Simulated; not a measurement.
# The vacancy V_F in RaF2 (Fm-3m) at charge 0, part 2 of 2

Wanted: the geometry of V_F at charge 0 in RaF2 (Fm-3m), and the states that it brings. We take a cell of 48 host atoms with 1 F taken out.

Plane-wave PAW DFT, PBEsol; relaxation and single points of a defect supercell.

So far: The structure; Relaxation, PBEsol.

### Step 3. Single point

Level of this step: plane-wave PAW DFT, PBEsol; single point of a neutral defect supercell on the structure relaxed with PBEsol.

Defect states can disperse in a cell of this size, so the energy is taken again at a 2×2×2 shifted mesh, on the relaxed structure. This run also reports how far each state near the gap is spread, and the spin density at the nuclei.

The sampling is now a 2×2×2 shifted mesh.

File q0_M1.point/input.yaml:

```yaml
crystal:
  checkpoint: "../q0_M1.relax.run"
  host: checkpoint
basis:
  ecutwfc: 420
  xc_grid: 2
hamiltonian:
  xc: pbesol
kpoints:
  mp_grid: { grid: [2, 2, 2], shift: [0.5, 0.5, 0.5] }
magnetization:
  spin_polarized: true
  initial_magnetization: 1
  spin_locking: { lock_magnetization: hard }
scf:
  occupations: { method: fermi_dirac, width: 0.01 }
  max_iter: 60
output:
  forces: true
  eigenvalues: true
  charged_corrections:
    epsilon: 2.45
    static_epsilon: 8.44
    defect_position: [0.5, 0.75, 0.5]
  eigenstates: { localisation: true }
  populations: true
  efg: {}
checkpoint:
  read: "../q0_M1.relax.run"
  write: "../q0_M1.point.run"
  compress: false
  write_wavefunctions: false
  write_every: 100000
```

Command:

```console
$ dft run input.yaml --threads 4 --pin off --max-ram 7536MiB --backend cpu --events-out ev --progress --plain --runs-dir out
```

Numbers of over 12 decimals in the logs are rounded to 6 here.

Log:

```text
[...]
crystal.checkpoint: the structure is that of <dir>, a `relax` run, at its step 4: its result, under pbesol at a charge of 0 e; 47 atoms read, 0 with a starting moment; crystal.structure_sha256 for this input is
Ra: output.efg is read without spin–orbit coupling, which moves field gradients at and beside such atoms by some per cent and up to a factor of two; PAW files take it under magnetization.noncollinear and magnetization.spin_orbit
[...]
Crystal: 47 atoms, lattice volume = 1014.814 Å³
Basis set: ecut = 420 eV, 19861 PW (Γ), exchange–correlation on 180×180×180 points (8 copies of the dense FFT grid, shifted against one another)
Bands: 323, of which v1, the nominal top of the filled ones, is band 269 counted from 1 (268 counted from 0)
Symmetry: 1 space group operations
[...]
k-points: 4 of 8 (time reversal used)
[...]
Stability of the state it starts from, as read at its close in the collinear treatment: not read negative (Ritz values of 1 − χ₀K, real part plus size of imaginary part, from 1.1 to 1.3, by its mixing steps under no symmetry); [...]
Starting moments: Σ|m| = 1 μB on 47 of 47 sites; this step starts from the density that it was given
[...]
iter 1 solved again at ethr=1.30e-5 eV; its pass at ethr=3.10e-3 eV (dr2=6.99e-2 eV) is discarded
[...]
SCF iter   9: F=-267868.644988 eV  HF=-267868.644988 eV  |F-HF|=2.11e-8  |Δ(HF+E_count)|=   1.17e-7  Δρ=4.68e-7 (↑4.68e-7 ↓4.05e-7)  dr2=1.27e-8  dr2_m=2.46e-10  M=1.000 μB ∫|m|=1.019 μB  ethr=1.86e-11  ⟨swp⟩=12.9  Hψ=12176  notcnv=0
SCF 1 converged in 9 iterations: F = -267868.644988 eV  dr2 = 1.27e-8
[...]
SCF converged after 9 iterations
[...]
Magnetization: 1.0000 μB (269.0000 up, 268.0000 down)
Absolute magnetization: 1.0196 μB (∫|ρ↑−ρ↓|, with the PAW one-centre terms)
[...]
Per-site moments (μB) at R_I (Å): [(0.000757572, 1.127912), (0.000757239, 1.127505), (0.000756736, 1.127787), [... 44 left out ...]
Free energy (F): -267868.644988 eV
[...]
Internal energy: -267868.644988 eV  (E = F + TS)
E sigma→0 (E₀):  -267868.644988 eV
Fermi energy:    10.721929 (↑ 10.987705, ↓ 7.893807) eV
[...]
--- Forces (eV/Å), atoms counted from 1 ---
  atom   1  Ra    -0.00423300    -0.03658153    -0.00497013
  atom   2  Ra    -0.00505319    -0.00330795    -0.03583206
  [... 4 atoms left out ...]
  atom   7  Ra     0.09922471     0.09896764     0.09919782
  [... 1 atom left out ...]
  atom   9  Ra    -0.09841247     0.09751243    -0.09901858
  [... 2 atoms left out ...]
  atom  12  Ra    -0.09992284    -0.09964674     0.09875176
  [... 3 atoms left out ...]
  atom  16  Ra     0.09743570    -0.09972443    -0.09905560
  [... 21 atoms left out ...]
  atom  38  F      0.00025156     0.00000458    -0.09725533
  atom  39  F      0.00040888    -0.10001852    -0.00114172
  atom  40  F      0.09860729     0.00111619    -0.00055006
  [... 1 atom left out ...]
  atom  42  F     -0.09925775     0.00068640     0.00076660
  [... 1 atom left out ...]
  atom  44  F      0.00187619     0.00012417     0.09920468
  [... 2 atoms left out ...]
  atom  47  F      0.00046069     0.09926231     0.00075894
  max |Σ_I F_I| component: 1.19e-6 eV/Å
--- PAW observables at the nuclei: V_zz in 10²¹ V/m², potentials from the cell's mean, atoms counted from 1 ---
  [... 12 lines on atoms farther from the defect left out ...]
  atom   7  Ra V_zz =   +12.084427   η = 0.0027   by run symmetry: allowed
            electrostatic potential = -19838.797308 V   contact ρ = 34012428.461653 e/Å³   contact ρ_s (e/Å³): all electrons +16.173500, valence +16.058528
  [... 2 lines on atoms farther from the defect left out ...]
  atom   9  Ra V_zz =   +12.150166   η = 0.0049   by run symmetry: allowed
[...]
atom  12  Ra V_zz =   +12.094456   η = 0.0033   by run symmetry: allowed
[...]
atom  16  Ra V_zz =   +12.120253   η = 0.0067   by run symmetry: allowed
[...]
atom  38  F  V_zz =    -0.081734   η = 0.6815   by run symmetry: allowed
[...]
atom  39  F  V_zz =    -0.076500   η = 0.7802   by run symmetry: allowed
[...]
atom  40  F  V_zz =    -0.079870   η = 0.6930   by run symmetry: allowed
[...]
atom  42  F  V_zz =    -0.077845   η = 0.7290   by run symmetry: allowed
[...]
atom  44  F  V_zz =    -0.076128   η = 0.7594   by run symmetry: allowed
[...]
atom  47  F  V_zz =    -0.079232   η = 0.7212   by run symmetry: allowed
[...]
--- Band table (eV; the first three rows and the last of 8) ---
[...]
[... further k-points left out ...]
--- Löwdin populations: 47 sites ---
  site symbol       q [e]    m [muB]
     0     Ra     18.2191     0.0055
     1     Ra     18.2191     0.0055
  [... 4 atoms left out ...]
     6     Ra     18.3365     0.1428
  [... 1 atom left out ...]
     8     Ra     18.3366     0.1429
  [... 2 atoms left out ...]
    11     Ra     18.3367     0.1430
  [... 3 atoms left out ...]
    15     Ra     18.3365     0.1428
  [... 21 atoms left out ...]
    37      F      7.7856     0.0048
    38      F      7.7856     0.0048
    39      F      7.7856     0.0048
  [... 1 atom left out ...]
    41      F      7.7856     0.0048
  [... 1 atom left out ...]
    43      F      7.7856     0.0048
  [... 2 atoms left out ...]
    46      F      7.7856     0.0048
  spilling = 0.006939 (of n_electrons = 537.000000)
```

Elapsed: 4.5 min, on 4 threads of Arm Neoverse V1, shared host; peak memory 5.2 GiB.

The column dr2 measures how far the density is from self-consistency, as an energy; F and HF (Harris–Foulkes) agree once it is small.

Under PBEsol at a 2×2×2 shifted mesh the largest force component on this structure is 0.10 eV/Å, so it isn't at rest in these settings.

From eigenstates.tsv, first k-point; energies on the run's zero. The participation number counts the atoms that a state is spread over, of 47; bands count from 0.

| spin | band | energy (eV) | occupation | participation | largest share on | share |
| --- | --- | --- | --- | --- | --- | --- |
| down | 262 | 4.667 | 1.00 | 22.6 | F17 | 0.08 |
| down | 263 | 4.668 | 1.00 | 22.7 | F38 | 0.09 |
| down | 264 | 4.668 | 1.00 | 21.9 | F27 | 0.08 |
| down | 265 | 4.705 | 1.00 | 15.1 | F38 | 0.17 |
| down | 266 | 4.705 | 1.00 | 15.8 | F40 | 0.15 |
| down | 267 | 4.705 | 1.00 | 14.7 | F44 | 0.14 |
| down | 268 | 11.369 | 0.00 | 16.1 | Ra12 | 0.10 |
| down | 269 | 12.050 | 0.00 | 36.6 | F45 | 0.05 |
| down | 270 | 12.050 | 0.00 | 36.0 | F36 | 0.06 |
| down | 271 | 12.050 | 0.00 | 36.7 | F31 | 0.05 |
| down | 272 | 12.377 | 0.00 | 31.1 | Ra12 | 0.07 |
| up | 263 | 4.665 | 1.00 | 25.3 | F47 | 0.10 |
| up | 264 | 4.665 | 1.00 | 23.3 | F38 | 0.10 |
| up | 265 | 4.701 | 1.00 | 15.3 | F38 | 0.16 |
| up | 266 | 4.701 | 1.00 | 16.1 | F40 | 0.15 |
| up | 267 | 4.702 | 1.00 | 15.0 | F44 | 0.14 |
| up | 268 | 10.420 | 1.00 | 11.4 | Ra12 | 0.13 |
| up | 269 | 11.924 | 0.00 | 30.4 | F44 | 0.06 |
| up | 270 | 11.925 | 0.00 | 30.5 | F38 | 0.06 |
| up | 271 | 11.926 | 0.00 | 29.8 | F43 | 0.06 |
| up | 272 | 12.224 | 0.00 | 36.2 | Ra12 | 0.05 |
| up | 273 | 12.224 | 0.00 | 36.2 | Ra12 | 0.05 |

Under PBEsol at the first k-point of a 2×2×2 shifted mesh, the highest filled state is spin up, spread over 11 of 47 atoms, and the lowest empty one, 0.95 eV above it, is spin down, spread over 16 of 47 atoms.

Valence electrons by atom (Löwdin), nearest atoms first, with the excess over far atoms of the same element, which can also hold differences between inequivalent host sites (the log counts sites from 0):

| atom | distance from the centre (Å) | electrons | excess |
| --- | --- | --- | --- |
| Ra9 | 2.82 | 18.337 | 0.118 |
| Ra16 | 2.82 | 18.336 | 0.117 |
| Ra7 | 2.82 | 18.336 | 0.117 |
| Ra12 | 2.82 | 18.337 | 0.118 |
| F39 | 3.12 | 7.786 | 0.003 |
| F44 | 3.12 | 7.786 | 0.003 |
| F42 | 3.12 | 7.786 | 0.003 |
| F40 | 3.12 | 7.786 | 0.003 |

The atoms' spheres hold 0.14 of the 1 μB, none over 0.02 μB.

Contact couplings A = (2/3) μ0 ge μB gN μN ρs / (2S h), for each element's most abundant magnetic isotope:

| atom | isotope | distance from the centre (Å) | contact spin density (e/Å³) | A (MHz) |
| --- | --- | --- | --- | --- |
| F47 | 19F | 3.13 | 0.149 | 92.8 |
| F40 | 19F | 3.12 | 0.149 | 92.8 |
| F42 | 19F | 3.12 | 0.149 | 92.8 |
| F39 | 19F | 3.12 | 0.149 | 92.7 |
| F44 | 19F | 3.12 | 0.149 | 92.7 |
| F38 | 19F | 3.13 | 0.149 | 92.7 |
| F43 | 19F | 5.45 | 0.149 | 92.7 |
| F33 | 19F | 5.46 | 0.149 | 92.6 |
| F41 | 19F | 5.46 | 0.149 | 92.6 |
| F35 | 19F | 5.46 | 0.148 | 92.6 |

From the caveats of place-levels on the PBEsol run of this state at a 2×2×2 shifted mesh, each cut to its opening words:

- charge 0 (1 μB): its alignment with the host at atomic sites is doubtful: the mean over the far sites moves by -0.0874 eV from their farther parts to their nearer, more than [...]

### Step 4. What came out

- charge: 0
- total moment: 1.00 μB, locked in the input
- energy gained in the first finished relaxation of this state as set up: 0.33 eV, from the randomly displaced start
- largest displacement from the ideal sites: 0.08 Å
- atoms nearest to the centre: Ra 2.82, Ra 2.82, Ra 2.82, Ra 2.82, F 3.12, F 3.12, F 3.12, F 3.12, F 3.13, F 3.13 Å
- highest filled state at the first k-point: spin up, spread over 11 of 47 atoms
- lowest empty state at the first k-point: 0.95 eV above it, spin down, spread over 16 of 47 atoms
- largest contact hyperfine coupling: 93 MHz (19F, F47)

In words: At charge 0 the cell relaxes by 0.33 eV from its start (a figure that depends in part on that start) in its first finished relaxation; after the last one (PBEsol) atoms stand up to 0.08 Å from the ideal sites; at the first k-point the highest filled state is spread over 11 of 47 atoms and the lowest empty one lies 0.95 eV above it. place-levels (PBEsol) holds charge 0 at 1 μB, and puts (+1/0) at 5.42 eV and (0/−1) at 6.13 eV (with band filling) above the valence top, with a gap of 6.00 eV. The energy fell by 0.332 eV from the randomly displaced start; against the sites as typed, Ra16 ends farthest off, by 0.08 Å, once the mean shift is taken out. What this leaves open: PBEsol makes the gap too small and tends to spread out bound carriers; spin–orbit coupling, which can matter with heavy atoms, is left out; force components of up to 0.10 eV/Å remain in a run at the final settings.

[Logs are printed without paths, hosts, clocks, repeated set-up lines and the standing remarks that a program may print on its own settings, such as how far it seeks lower states.]

[Hosts, paths, dates, database ids (printed as entryN), source tags and the programs' standing remarks are cut or masked in the printed files.]

[A defect's name tells the site on which it was built; relaxed atoms can leave that site.]

[For some hosts the program warned that the k-mesh of the response run may be too coarse for force constants and the static dielectric constant; such warnings are not shown here.]
